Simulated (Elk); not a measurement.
**CrBr2: spin-resolved bands and density of states**

How do the spin channels of CrBr2 fill?

Calculated with Elk 11.2.3 (patched build); PBE with U = 4.40 eV, J = 0.90 eV on Cr d; all-electron APW+lo, Dirac cores, scalar-relativistic bands.

**1. Starting point**

Symmetry: C2/m, No. 12, monoclinic system. The conventional cell has a = 7.489 Å, b = 3.662 Å, c = 6.507 Å, α = 90.00°, β = 96.41°, γ = 90.00°. Nearest to Cr lie 6 Br at 2.55 to 3.20 Å. Br has 3 Cr at 2.55 to 3.20 Å nearest. Farther neighbours and most contacts between anions are not listed.

The cell comes from a database of computed structures and need not be the stable phase.

**2. Ground-state run**

Bands and densities of states are read from a converged potential, so the magnetic state comes first.

This is the lowest of the starts that converged (antiferro q=(0,1/2,0) +-). Its cell is doubled, so bands are folded, the special points are those of the doubled cell and densities of states count per doubled cell.

Moments are seeded by fields in the spheres (the last three columns under atoms), set against the wanted direction and reduced each loop.

elk.in

```
tasks
  0

xctype
  20

reducebf
  0.6

epsengy
  1e-05

maxscl
  100

rgkmax
  7.0

nempty
  12

swidth
  0.003

lmaxi
  3

spinpol
  .true.

sppath
  './'

avec
  7.07639883738 -3.46019246913 0.00000000000
  14.15279767475 6.92038493825 0.00000000000
  -1.37354176451 0.00000000000 12.21886707662

atoms
  2
  'Cr.in'
  2
  0.0000000000 0.0000000000 0.0000000000   0.000000 0.000000 -0.225000
  0.0000000000 0.5000000000 0.0000000000   0.000000 0.000000 0.225000
  'Br.in'
  4
  0.6457740000 0.3228870000 0.2332280000   0.000000 0.000000 0.000000
  0.6457740000 0.8228870000 0.2332280000   0.000000 0.000000 0.000000
  0.3542260000 0.1771130000 0.7667720000   0.000000 0.000000 0.000000
  0.3542260000 0.6771130000 0.7667720000   0.000000 0.000000 0.000000

ngridk
  6 3 6

dft+u
  1 1
  1 2 0.161697 0.033074
```

Started as:

```sh
$ OMP_NUM_THREADS=8 elk
```

Numbers of over 12 decimals in the logs are rounded to 6 here.

Output:

```text
Warning(gndstate): forces or DFT+U at lmaxo under 8 : 6
  [figures from our tests cut]: type lmaxo 8 and lmaxapw 10

--- INFO.OUT ---
┌─────────────────────────┐
│ Elk code version 11.2.3 │
└─────────────────────────┘

All units are atomic (Hartree, Bohr, etc.)

┌─────────────────────────────────────────────────┐
│ Ground-state run starting from atomic densities │
└─────────────────────────────────────────────────┘

Lattice vectors :
   7.076398837      -3.460192469       0.000000000
   14.15279767       6.920384938       0.000000000
  -1.373541765       0.000000000       12.21886708

Species : 1 (Cr)
 parameters loaded from : Cr.in
 name : chromium
 nuclear charge    :   -24.00000000
 electronic charge :    24.00000000
 atomic mass :    94783.09202
 muffin-tin radius :    2.379756054
 number of radial points in muffin-tin :    993
 inner part over the whole radius :   0.9882574539E-02
 number on inner part of muffin-tin    :    699
 approximate nuclear radius :   0.6987106690E-04
 number of mesh points to nuclear radius :    328
 atomic positions (lattice), magnetic fields (Cartesian) :
  1 :   0.00000000  0.00000000  0.00000000    0.00000000  0.00000000 -0.22500000
  2 :   0.00000000  0.50000000  0.00000000    0.00000000  0.00000000  0.22500000

Species : 2 (Br)
 parameters loaded from : Br.in
 name : bromine
 nuclear charge    :   -35.00000000
 electronic charge :    35.00000000
 atomic mass :    145656.0816
 muffin-tin radius :    2.379756054
 number of radial points in muffin-tin :    993
 inner part over the whole radius :   0.9958642376E-02
 number on inner part of muffin-tin    :    703
 approximate nuclear radius :   0.7858070945E-04
 number of mesh points to nuclear radius :    344
 atomic positions (lattice), magnetic fields (Cartesian) :
  1 :  -0.35422600  0.32288700  0.23322800    0.00000000  0.00000000  0.00000000
  2 :  -0.35422600 -0.17711300  0.23322800    0.00000000  0.00000000  0.00000000
  3 :   0.35422600  0.17711300 -0.23322800    0.00000000  0.00000000  0.00000000
  4 :   0.35422600 -0.32288700 -0.23322800    0.00000000  0.00000000  0.00000000

Total number of atoms per unit cell :    6
Total muffin-tin volume :    338.7171456
 ratio of muffin-tin to unit cell volume :   0.2830307943

Spin treatment :
 spin-polarised
 global magnetic field (Cartesian) :    0.000000000       0.000000000       0.000000000
 collinear magnetisation in z-direction

Number of Bravais lattice symmetries :    2
Number of crystal symmetries         :    2
Crystal has inversion symmetry
Real symmetric eigensolver will be used

k-point grid :      6     3     6
k-point offset :    0.000000000       0.000000000       0.000000000
k-point set is reduced with full crystal symmetry group
Total number of k-points :       56

Muffin-tin radius times maximum |G+k| :    7.000000000
 using average radius
Maximum |G+k| for APW functions       :    2.941477967
Maximum (1/2)|G+k|²                   :    4.326146314
Maximum |G| for potential and density :    12.00000000
Constant for pseudocharge density :    7
 order of it for each species :   14  14
 order of it for pair densities of each species (exact exchange by exxq0 0: 14) :   10  10
Radial integration step length :    1

G-vector grid sizes :     32    63    48
Number of G-vectors :    34873

Maximum angular momentum used for
 APW functions            :    8
 outer part of muffin-tin :    6
 inner part of muffin-tin :    3

Number of empty states         :     72
Total number of valence states :    242
Total number of core states    :     92

Third-order local-orbitals added for an l without core states : T
Total number of local-orbitals :    126

Exchange-correlation functional :     20     0     0
 Perdew-Burke-Ernzerhof, Phys. Rev. Lett. 77, 3865 (1996)
 gradient requirement :    1
 generalised gradient approximation (GGA)

DFT+U calculation
 fully localised limit (FLL)
 see Phys. Rev. B 52, R5467 (1995)
 species : 1 (Cr), l = 2, U =   0.16169700, J =   0.03307400

Smearing type :    3
 Fermi-Dirac
Smearing width :   0.3000000000E-02
Effective electronic temperature (K) :    947.3250744

Mixing type :    3
 Broyden mixing, J. Phys. A: Math. Gen. 17, L317 (1984)

Kohn-Sham potential initialised from atomic data

┌──────────────────────────────┐
│ Self-consistent loop started │
└──────────────────────────────┘

┌─────────────────┐
│ Loop number : 1 │
└─────────────────┘

Energies :
 Fermi                       :     0.67603086182955E-01
 sum of occupied eigenvalues :     -7314.1768013975
 electron kinetic            :      12809.922979849
 core electron kinetic       :      11670.089639637
 Coulomb                     :     -24873.067215838
 Coulomb potential           :     -19514.326567705
 nuclear-nuclear             :     -1347.1173797894
 electron-nuclear            :     -27562.869348347
 Hartree                     :      4036.9195122984
 Madelung                    :     -15115.903931986
 xc potential                :     -609.49523400796
 xc effective B-field        :    -0.405218
 external B-field            :      0.000000
 exchange                    :     -457.17678844284
 correlation                 :     -8.960085
 DFT+U                       :     0.331981
 electron entropic           :    -0.18892805722402E-02
 total energy                :     -12528.951018297
 (external B-field energy excluded from total)

Density of states at Fermi energy :    53.70832951
 (states/Hartree/unit cell)

Estimated indirect band gap :   0.9998682171E-02
 from k-point 26 to k-point 56
Estimated direct band gap   :   0.1142861181E-01
 at k-point 20

Charges :
 core                        :    92.00000000
 valence                     :    96.00000000
 interstitial                :    9.800631021
 muffin-tins (core leakage)
  species : 1 (Cr)
   atom 1                    :    21.97383433     ( -0.2229967091E-06)
   atom 2                    :    21.97478323     ( -0.2229967091E-06)
  species : 2 (Br)
   atom 1                    :    33.56262936     (  0.2635938355E-04)
   atom 2                    :    33.56274635     (  0.2635938354E-04)
   atom 3                    :    33.56274635     (  0.2635938354E-04)
   atom 4                    :    33.56262936     (  0.2635938355E-04)
 total in muffin-tins        :    178.1993690
 total calculated charge     :    188.0002912
 total charge                :    188.0000000
 error                       :   0.2912162889E-03

Moments :
 interstitial                :  -0.1928941774E-03
 muffin-tins
  species : 1 (Cr)
   atom 1                    :    3.136733916
   atom 2                    :   -3.137176259
  species : 2 (Br)
   atom 1                    :  -0.2125303810E-01
   atom 2                    :   0.2118523412E-01
   atom 3                    :   0.2118523412E-01
   atom 4                    :  -0.2125303810E-01
 total in muffin-tins        :  -0.5779512507E-03
 total moment                :  -0.7708454281E-03

[... earlier loops left out ...]

┌──────────────────┐
│ Loop number : 24 │
└──────────────────┘

Energies :
 Fermi                       :     0.99271398964567E-01
 sum of occupied eigenvalues :     -7297.3450480804
 electron kinetic            :      12816.308838372
 core electron kinetic       :      11668.817881448
 Coulomb                     :     -24878.169579310
 Coulomb potential           :     -19506.255038071
 nuclear-nuclear             :     -1347.1173797894
 electron-nuclear            :     -27580.963783385
 Hartree                     :      4049.9115838643
 Madelung                    :     -15125.042060274
 xc potential                :     -606.85488759368
 xc effective B-field        :    -0.543960
 external B-field            :      0.000000
 exchange                    :     -458.01534885090
 correlation                 :     -8.958535
 DFT+U                       :     0.434239
 electron entropic           :    -0.24204393279045E-07
 total energy                :     -12528.400386327
 (external B-field energy excluded from total)

Density of states at Fermi energy :   0.1628851185E-03
 (states/Hartree/unit cell)

Estimated indirect band gap :   0.8828383012E-01
 from k-point 54 to k-point 12
Estimated direct band gap   :   0.9093410740E-01
 at k-point 20

Charges :
 core                        :    92.00000000
 valence                     :    96.00000000
 interstitial                :    9.201780222
 muffin-tins (core leakage)
  species : 1 (Cr)
   atom 1                    :    22.43841370     ( -0.2229970057E-06)
   atom 2                    :    22.43841413     ( -0.2229969489E-06)
  species : 2 (Br)
   atom 1                    :    33.48034797     (  0.2647254672E-04)
   atom 2                    :    33.48034801     (  0.2647254640E-04)
   atom 3                    :    33.48034801     (  0.2647254640E-04)
   atom 4                    :    33.48034797     (  0.2647254672E-04)
 total in muffin-tins        :    178.7982198
 total calculated charge     :    188.0007556
 total charge                :    188.0000000
 error                       :   0.7556062001E-03

Moments :
 interstitial                :   0.3340109056E-05
 muffin-tins
  species : 1 (Cr)
   atom 1                    :    3.662270734
   atom 2                    :   -3.662272268
  species : 2 (Br)
   atom 1                    :  -0.1008321707E-01
   atom 2                    :   0.1008231296E-01
   atom 3                    :   0.1008231296E-01
   atom 4                    :  -0.1008321707E-01
 total in muffin-tins        :  -0.3341884853E-05
 total moment                :  -0.1775796577E-08

┌──────────────────────────────┐
│ Self-consistent loop stopped │
└──────────────────────────────┘

Warning : forces or DFT+U at lmaxo under 8 : 6

Wrote STATE.OUT
```

Wall time 10 min (8 threads of Arm Neoverse V2, shared host); peak memory 1.2 GiB.

Spin moment in the muffin-tin sphere by atom:

```tsv
atom	spin moment in the muffin-tin sphere (μB)
Cr1	3.66
Cr2	-3.66
Br3	-0.01
Br4	0.01
Br5	0.01
Br6	-0.01
```

This step gave:

| Item | Value |
| --- | --- |
| density of states at the Fermi level | 5.99e-6 states/eV/cell |
| moment between the spheres | 0 μB |
| magnetization | 0 μB |
| final state | antiferromagnetic |

**3. Levels along a path and on the mesh**

The potential is kept. Point names follow a standard table for this cell's lattice and can differ from other conventions. The density of states is interpolated from the levels on the mesh (so its value at the Fermi level can differ from the smeared one of the ground-state run), and the bands are solved anew along a path of special points.

elk.in: that of step 2 with these lines changed.

```diff
@@ -1,3 +1,5 @@
 tasks
-  0
+  10
+  20
+  15
 
@@ -42,4 +44,4 @@
   2
-  0.0000000000 0.0000000000 0.0000000000   0.000000 0.000000 -0.225000
-  0.0000000000 0.5000000000 0.0000000000   0.000000 0.000000 0.225000
+  0.0000000000 0.0000000000 0.0000000000   0.000000 0.000000 -0.000225
+  0.0000000000 0.5000000000 0.0000000000   0.000000 0.000000 0.000225
   'Br.in'
@@ -57 +59,15 @@
   1 2 0.161697 0.033074
+
+wplot
+  300 60 1
+  -0.35000 0.25000
+
+plot1d
+  7 84
+  0.00000000 0.00000000 0.00000000
+  0.00000000 -0.50000000 0.00000000
+  0.00000000 0.00000000 0.50000000
+  0.00000000 0.00000000 0.00000000
+  -0.50000000 -0.50000000 0.00000000
+  -0.50000000 -1.00000000 0.50000000
+  0.00000000 0.00000000 0.00000000
```

Started as:

```sh
$ OMP_NUM_THREADS=8 elk
```

Output:

```text
┌─────────────────────────────────┐
│ Elk code version 11.2.3 started │
└─────────────────────────────────┘

Info(readinput): the functional depends on the density's gradient
 muffin-tin radial points multiplied by    2.00000
 (not where nrmtscf is given)

┌───────────────────┐
│ Current task : 10 │
└───────────────────┘
Info(checkmt): changed muffin-tin radius of species 1 (Cr) from   2.4000 to   2.3798
Info(checkmt): changed muffin-tin radius of species 2 (Br) from   2.4000 to   2.3798

Info(writedos):
 Total density of states written to TDOS.OUT

 Partial density of states written to PDOS_Sss_Aaaaa.OUT
 for all species and atoms

 Spin-quantisation axis :    0.000000000       0.000000000       1.000000000

 Eigenvalues of a random matrix symmetrised with the site
 symmetries in the Yₗₘ basis written to ELMIREP.OUT for all
 species and atoms. Degenerate eigenvalues correspond to
 irreducible representations of each site symmetry group

 Interstitial density of states written to IDOS.OUT

 Fermi energy is at zero in plots

 DOS units are states/Hartree/unit cell

┌───────────────────┐
│ Current task : 20 │
└───────────────────┘

Info(bandstr):
 Band structure plot written to BAND.OUT

 Fermi energy is at zero in plot

 Vertex location lines written to BANDLINES.OUT

┌───────────────────┐
│ Current task : 15 │
└───────────────────┘

Info(writelsj):
 muffin-tin L, S and J expectation values written to LSJ.OUT

┌──────────────────┐
│ Elk code stopped │
└──────────────────┘
```

The job ended after 68 s (8 threads; peak memory 1.7 GiB; 5.9 min of CPU time).

Electronic bands along the path, in eV, zero at the Fermi level; # counts the bands kept:

```tsv
point	up #14	up #15	up #16	up #17	down #14	down #15	down #16	down #17
Γ	-2.38	-2.04	-1.26	1.53	-2.38	-2.04	-1.26	1.53
halfway	-2.38	-1.94	-1.24	1.40	-2.38	-1.94	-1.24	1.40
X	-2.37	-1.89	-1.22	1.31	-2.37	-1.89	-1.22	1.31
halfway	-2.38	-1.93	-1.26	1.31	-2.38	-1.93	-1.26	1.31
Y	-2.39	-2.07	-1.26	1.60	-2.39	-2.07	-1.26	1.60
halfway	-2.38	-2.05	-1.26	1.57	-2.38	-2.05	-1.26	1.57
Γ	-2.38	-2.04	-1.26	1.53	-2.38	-2.04	-1.26	1.53
halfway	-2.12	-2.06	-1.42	1.31	-2.12	-2.06	-1.42	1.31
Z	-2.25	-2.15	-1.26	1.14	-2.26	-2.15	-1.26	1.14
halfway	-2.25	-2.11	-1.24	1.32	-2.25	-2.11	-1.24	1.32
R	-2.26	-2.07	-1.26	1.53	-2.26	-2.07	-1.26	1.53
0.47 of the way	-2.10	-2.02	-1.48	1.54	-2.10	-2.02	-1.48	1.54
Γ	-2.38	-2.04	-1.26	1.53	-2.38	-2.04	-1.26	1.53
```

The density of states has structure finer than the step of the table below, so its rows give means over 1 eV, whole bins alone (the curve runs from -9.52 to 6.75 eV). Peaks (eV: height): up = down -3.9: 7.39, -3.4: 6.27, -2.1: 6.81, -1.3: 5.55; Cr1 d up -3.9: 1.35, -2.1: 4.41, -1.3: 3.44, 1.4: 3.03; Cr1 d down 2.7: 3.19, 3.0: 3.61, 3.5: 2.86, 3.9: 2.67; Br3 p up -5.3: 0.610, -4.7: 0.673, -3.9: 0.955, -3.0: 1.00; Br3 p down -4.7: 0.711, -3.9: 0.920, -3.4: 0.846, -2.7: 0.677.

Table of density of states by energy, zero at the Fermi level; means over each step; values in states/eV/cell:

```tsv
energy (eV)	up = down	Cr1 d up	Cr1 d down	Br3 p up	Br3 p down
-7	0	0	0	0	0
-6	0.330	0.0288	0.00239	0.0379	0.0397
-5	3.12	0.262	0.0216	0.376	0.392
-4	4.54	0.693	0.0778	0.568	0.608
-3	4.98	0.864	0.0882	0.741	0.643
-2	2.04	1.35	0.00757	0.121	0.0783
-1	0.993	0.617	0.00362	0.0131	0.103
0	0	0	0	0	0
1	0.905	0.638	0.00307	0.0342	0.0340
2	0.143	0.0669	0.0268	0.00476	0.00472
3	2.76	0.0211	1.78	0.0384	0.0380
4	3.20	0.0216	1.53	0.0583	0.0468
5	2.21	0.0121	0.238	0.0474	0.0553
6	1.46	0.0117	0.133	0.0349	0.0326
```

**4. Summary of results**

```yaml
state: antiferromagnetic
largest_moment: 3.66 μB
```

In words: Right at the Fermi level (the table gives means over its steps) the density of states is 0 states/eV a cell for spin up and 0 for spin down: a gap in both channels. Within the window shown, the centres of the Cr1 d states of the two spins lie 5.2 eV apart, a rough measure of the splitting of the spins, to which the U adds. The state is the lowest of the starts that converged. These are Kohn–Sham levels without spin–orbit coupling. With a GGA and lmaxo under 10 this build's totals carry angular errors that reach some ten meV an atom in oxides, so smaller differences are in doubt.

[Logs and program files are shortened in this print: banners, set-up blocks, solver, clock and traceback lines can be left out without a mark of their own.]

[Logs are printed without paths, hosts, clocks, repeated set-up lines and the standing remarks that a program may print on its own settings, such as how far it seeks lower states.]

[Hosts, paths, dates, database ids (printed as entryN), source tags and the programs' standing remarks are cut or masked in the printed files.]

[Where a cell is said to come from a database of computed structures, the database is the Materials Project.]
